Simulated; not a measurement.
# The self-interstitial Si_i (4-fold void) in Si3N4 (P6_3/m) at charge +4, part 2 of 2

One charge state (+4) of a self-interstitial in Si3N4 (P6_3/m), run in a cell of 126 host atoms with 1 Si put in.

Plane-wave PAW DFT, PBEsol; relaxation and single points of a defect supercell at fixed charge in a uniform background.

So far: The starting structure; Relaxing the atoms, PBEsol.

### Step 3. Single point

Level of this step: plane-wave PAW DFT, PBEsol; single point of a charged defect supercell on the structure relaxed with PBEsol; PAW set soft_1.

The relaxed structure is kept and the sampling changed to a 2×2×2 shifted mesh. This run also reports how far each state near the gap is spread, and the spin density at the nuclei.

The sampling is now a 2×2×2 shifted mesh.

qp4_M2.point/input.yaml

```yaml
crystal:
  checkpoint: "../qp4_M2.relax.run"
  host: checkpoint
total_charge: 4
basis:
  ecutwfc: 420
  xc_grid: 2
hamiltonian:
  xc: pbesol
  pseudopotentials: { kind: paw, paw: { folder: soft_1 }, xc_functional: pbe }
kpoints:
  mp_grid: { grid: [2, 2, 2], shift: [0.5, 0.5, 0.5] }
magnetization:
  spin_polarized: true
  initial_magnetization: 2
  spin_locking: { lock_magnetization: hard }
scf:
  occupations: { method: fermi_dirac, width: 0.01 }
  max_iter: 80
output:
  forces: true
  eigenvalues: true
  charged_corrections:
    epsilon: [4.29, 4.29, 4.37]
    static_epsilon: [8.29, 8.29, 8.25]
    defect_position: [0.353657, 0.639349, 0.218405]
  eigenstates: { localisation: true }
  populations: true
  efg: {}
checkpoint:
  read: "../qp4_M2.relax.run"
  write: "../qp4_M2.point.run"
  compress: false
  write_wavefunctions: false
  write_every: 100000
```

Started as:

```bash
> dft run input.yaml --threads 8 --pin off --max-ram 15073MiB --backend cpu --events-out ev --progress --plain --runs-dir out
```

Numbers of over 12 decimals in the logs are rounded to 6 here.

The log of the run:

```text
[...]
crystal.checkpoint: the structure is that of <dir>, a `relax` run, at its step 11: its result, under pbesol at a charge of 4 e; 127 atoms read, 0 with a starting moment; crystal.structure_sha256 for this input is
[...]
Crystal: 127 atoms, lattice volume = 1318.628 Å³
Basis set: ecut = 420 eV, 25805 PW (Γ), exchange–correlation on 180×180×120 points (8 copies of the dense FFT grid, shifted against one another)
Bands: 416, of which v1, the nominal top of the filled ones, is band 288 counted from 1 (287 counted from 0)
Symmetry: 1 space group operations
[...]
k-points: 4 of 8 (time reversal used)
[...]
Starting moments: Σ|m| = 2 μB on 127 of 127 sites; this step starts from the density that it was given
[...]
SCF iter   1: F=—  HF=-61617.809581 eV  |F-HF|=—  |Δ(HF+E_count)|=         —  Δρ=8.72e-4 (↑2.26e-5 ↓8.72e-4)  dr2=1.80e-2  dr2_m=2.29e-3  M=2.000 μB ∫|m|=2.118 μB  β_m=0.30  ethr=3.19e-6  ⟨swp⟩=9.4  Hψ=26847  notcnv=0  defer=3
[...]
spin=Collinear: Kerker preconditioning applied to the charge; magnetization (m = ρ↑ − ρ↓) channel mixes plain (no charge-response kernel on spin).
SCF iter   2: F=—  HF=-61617.808246 eV  |F-HF|=—  |Δ(HF+E_count)|=   1.34e-3  Δρ=4.98e-4 (↑1.01e-4 ↓4.98e-4)  dr2=6.89e-3  dr2_m=9.06e-4  M=2.000 μB ∫|m|=2.117 μB  β_m=0.47  ethr=3.13e-6  ⟨swp⟩=1.8  Hψ=3464  notcnv=0
[...]
SCF iter  13: F=-61617.806913 eV  HF=-61617.806913 eV  |F-HF|=2.10e-8  |Δ(HF+E_count)|=   2.66e-9  Δρ=3.28e-7 (↑3.12e-7 ↓3.28e-7)  dr2=2.58e-8  dr2_m=1.02e-10  M=2.000 μB ∫|m|=2.119 μB  ethr=1.50e-11  ⟨swp⟩=3.0  Hψ=7215  notcnv=0
SCF 1 converged in 13 iterations: F = -61617.806913 eV  dr2 = 2.58e-8
[...]
SCF converged after 13 iterations
Stability checked in part: among states of this total moment the steps that led to this state did not find it unstable. No probe was made; neither looks for a lower state of another moment (fixed_total_moment; see scf.lower_state_search)
Magnetization: 2.0000 μB (289.0000 up, 287.0000 down)
Absolute magnetization: 2.1204 μB (∫|ρ↑−ρ↓|, with the PAW one-centre terms)
[...]
Per-site moments (μB) at R_I (Å): [(-0.000256467, 0.714611), (0.000127039, 0.688064), (-0.00012296, 0.714237), [... 124 left out ...]
Free energy (F): -61617.806913 eV
[...]
Internal energy: -61617.800226 eV  (E = F + TS)
E sigma→0 (E₀):  -61617.803569 eV
Entropy (-TS):   -0.006687 eV (-0.053 meV/atom)
Fermi energy:    8.114276 (↑ 9.189861, ↓ 8.085546) eV
[...]
--- Forces (eV/Å), atoms counted from 1 ---
  atom   1  Si     0.06407743    -0.04863772     0.01482351
  atom   2  Si     0.00088360    -0.02410732     0.00155464
  [... 2 atoms left out ...]
  atom   5  Si     0.01355049     0.01110937     0.00060306
  [... 19 atoms left out ...]
  atom  25  N      0.00778768     0.00323555    -0.01374078
  [... 3 atoms left out ...]
  atom  29  N      0.00749937     0.00578091     0.00700587
  [... 1 atom left out ...]
  atom  31  N      0.01105930     0.00659718    -0.00530281
  [... 3 atoms left out ...]
  atom  35  N      0.00570644    -0.00623117    -0.00887245
  [... 2 atoms left out ...]
  atom  38  N      0.01673598     0.00021882     0.00238472
  [... 8 atoms left out ...]
  atom  47  Si     0.00704094     0.01653663     0.00764202
  [... 23 atoms left out ...]
  atom  71  N      0.01474545     0.00043577     0.01687735
  [... 55 atoms left out ...]
  atom 127  Si    -0.01555433    -0.00251773     0.00036887
  max |Σ_I F_I| component: 1.75e-5 eV/Å
--- PAW observables at the nuclei: V_zz in 10²¹ V/m², potentials from the cell's mean, atoms counted from 1 ---
  [... 2 lines on atoms farther from the defect left out ...]
  atom   2  Si V_zz =    -5.531252   η = 0.8746   by run symmetry: allowed
            electrostatic potential = -1359.041726 V   contact ρ = 12821.223011 e/Å³   contact ρ_s (e/Å³): all electrons -0.033873, valence -0.032742
  [... 4 lines on atoms farther from the defect left out ...]
  atom   5  Si V_zz =    +5.516038   η = 0.8659   by run symmetry: allowed
[...]
atom  25  N  V_zz =    +1.463810   η = 0.8403   by run symmetry: allowed
[...]
atom  29  N  V_zz =    -1.394025   η = 0.5964   by run symmetry: allowed
[...]
atom  31  N  V_zz =    -2.144540   η = 0.1146   by run symmetry: allowed
[...]
atom  35  N  V_zz =    +1.181536   η = 0.8905   by run symmetry: allowed
[...]
atom  38  N  V_zz =    -2.174003   η = 0.2784   by run symmetry: allowed
[...]
atom  47  Si V_zz =    +3.320711   η = 0.6905   by run symmetry: allowed
[...]
atom  71  N  V_zz =    -4.255840   η = 0.1492   by run symmetry: allowed
[...]
atom 127  Si V_zz =    +4.034281   η = 0.9925   by run symmetry: allowed
[...]
F Makov-Payne    = n/a  (the rows are of the electrons' constant alone; dft place-levels tells what screens the charge)
[...]
--- Band table (eV; the first three rows and the last of 8) ---
[...]
[... further k-points left out ...]
--- Löwdin populations: 127 sites ---
  site symbol       q [e]    m [muB]
     0     Si      2.6224    -0.0021
     1     Si      2.6620    -0.0011
  [... 2 atoms left out ...]
     4     Si      2.6576    -0.0015
  [... 19 atoms left out ...]
    24      N      5.7752     0.0827
  [... 3 atoms left out ...]
    28      N      5.7828     0.0448
  [... 1 atom left out ...]
    30      N      5.8288     0.1025
  [... 3 atoms left out ...]
    34      N      5.7794     0.0820
  [... 2 atoms left out ...]
    37      N      5.8351     0.0971
  [... 8 atoms left out ...]
    46     Si      2.6397    -0.0008
  [... 23 atoms left out ...]
    70      N      5.8785     0.0029
  [... 55 atoms left out ...]
   126     Si      3.0766     0.4403
  spilling = 0.013847 (of n_electrons = 576.000000)
```

Wall time 5.3 min (8 threads of Arm Neoverse V2, shared host); peak memory 10 GiB; 41 min of CPU time.

Under PBEsol at a 2×2×2 shifted mesh the largest force component on this structure is 0.09 eV/Å.

States next to the filling edge at the first k-point, on the run's own zero (eigenstates.tsv). The participation number counts the atoms that a state is spread over, of 127; bands count from 0.

```csv
spin,band,energy (eV),occupation,participation,largest share on,share
down,282,7.780,1.00,22.5,N61,0.09
down,283,7.830,1.00,54.2,N61,0.04
down,284,7.891,1.00,36.6,N105,0.06
down,285,7.979,1.00,38.9,N63,0.08
down,286,7.997,1.00,34.9,N107,0.09
down,287,8.090,0.39,41.1,N23,0.06
down,288,8.465,0.00,6.6,Si127,0.34
down,289,10.678,0.00,4.0,Si127,0.48
down,290,12.335,0.00,17.8,Si127,0.19
down,291,12.371,0.00,18.5,Si127,0.18
down,292,12.740,0.00,46.9,Si5,0.06
up,283,7.779,1.00,54.1,N112,0.04
up,284,7.844,1.00,39.1,N108,0.06
up,285,7.909,1.00,38.5,Si127,0.10
up,286,7.922,1.00,34.0,N103,0.08
up,287,7.998,1.00,19.3,Si127,0.17
up,288,8.028,1.00,53.2,N19,0.04
up,289,10.247,0.00,3.7,Si127,0.51
up,290,12.197,0.00,12.6,Si127,0.24
up,291,12.265,0.00,14.7,Si127,0.20
up,292,12.717,0.00,44.4,Si5,0.06
up,293,12.787,0.00,67.7,Si7,0.04
```

Löwdin populations of the atoms near the centre, and their excess over far atoms of the same element, which can also hold differences between inequivalent host sites (the log counts sites from 0):

```csv
atom,distance from the centre (Å),electrons,excess
Si127,0.43,3.077,0.453
N35,1.96,5.779,-0.103
N25,1.96,5.775,-0.107
N29,2.00,5.783,-0.100
Si2,2.37,2.662,0.039
N71,2.57,5.879,-0.004
Si5,2.72,2.658,0.035
N31,2.89,5.829,-0.054
```

The largest moments in the atoms' spheres: Si127 0.16, N31 0.07, N38 0.07, N40 0.07, N25 0.06, N35 0.06 μB.

Contact couplings A = (2/3) μ0 ge μB gN μN ρs / (2S h), for each element's most abundant magnetic isotope:

```csv
atom,isotope,distance from the centre (Å),contact spin density (e/Å³),A (MHz)
Si127,29Si,0.43,13.3,-875.1
N35,14N,1.96,0.215,5.1
N25,14N,1.96,0.194,4.7
Si11,29Si,2.93,-0.0494,3.2
Si16,29Si,3.45,-0.0454,3.0
Si58,29Si,3.67,-0.0448,3.0
Si97,29Si,4.10,-0.0448,3.0
Si13,29Si,3.18,-0.0409,2.7
Si7,29Si,2.98,-0.0406,2.7
N31,14N,2.89,0.106,2.5
```

### Step 4. Summary of results

| Property | Result |
| --- | --- |
| charge | +4 |
| total moment | 2.00 μB, locked in the input |
| energy over the lowest state of this charge, uncorrected | 0.03 eV |
| energy gained in the first finished relaxation of this state as set up | 6.58 eV, from the start as set up |
| largest displacement from the places given at the start | 0.43 Å |
| neighbours of Si127 | N 1.96, N 2.10, N 2.11, Si 2.60, N 2.65, N 2.67, Si 2.68 Å |
| states at the filling edge | filled in part |
| largest moment in an atom's sphere | 0.16 μB on Si127 |

What this shows: At charge +4 the cell relaxes by 6.58 eV from its start (a figure that depends in part on that start) in its first finished relaxation; after the last one (PBEsol) atoms stand up to 0.43 Å from the places given at the start. Another run of this charge, with another spin or start, lies 0.03 eV lower under PBEsol at a 2×2×2 shifted mesh, a margin that sampling or further relaxation can turn. The energy fell by 6.578 eV from the randomly displaced start; against the sites as typed, Si127 ends farthest off, by 0.43 Å, once the mean shift is taken out. Under PBEsol at a 2×2×2 shifted mesh, some levels at the filling edge are filled in part, under a smearing of 0.01 eV. Keep in mind: the images are only 8.7 Å apart; PBEsol makes the gap too small and tends to spread out bound carriers.

[Logs are printed without paths, hosts, clocks, repeated set-up lines and the standing remarks that a program may print on its own settings, such as how far it seeks lower states.]

[Hosts, paths, dates, database ids (printed as entryN), source tags and the programs' standing remarks are cut or masked in the printed files.]

[A defect's name tells the site on which it was built; relaxed atoms can leave that site.]

[For some hosts the program warned that the k-mesh of the response run may be too coarse for force constants and the static dielectric constant; such warnings are not shown here.]
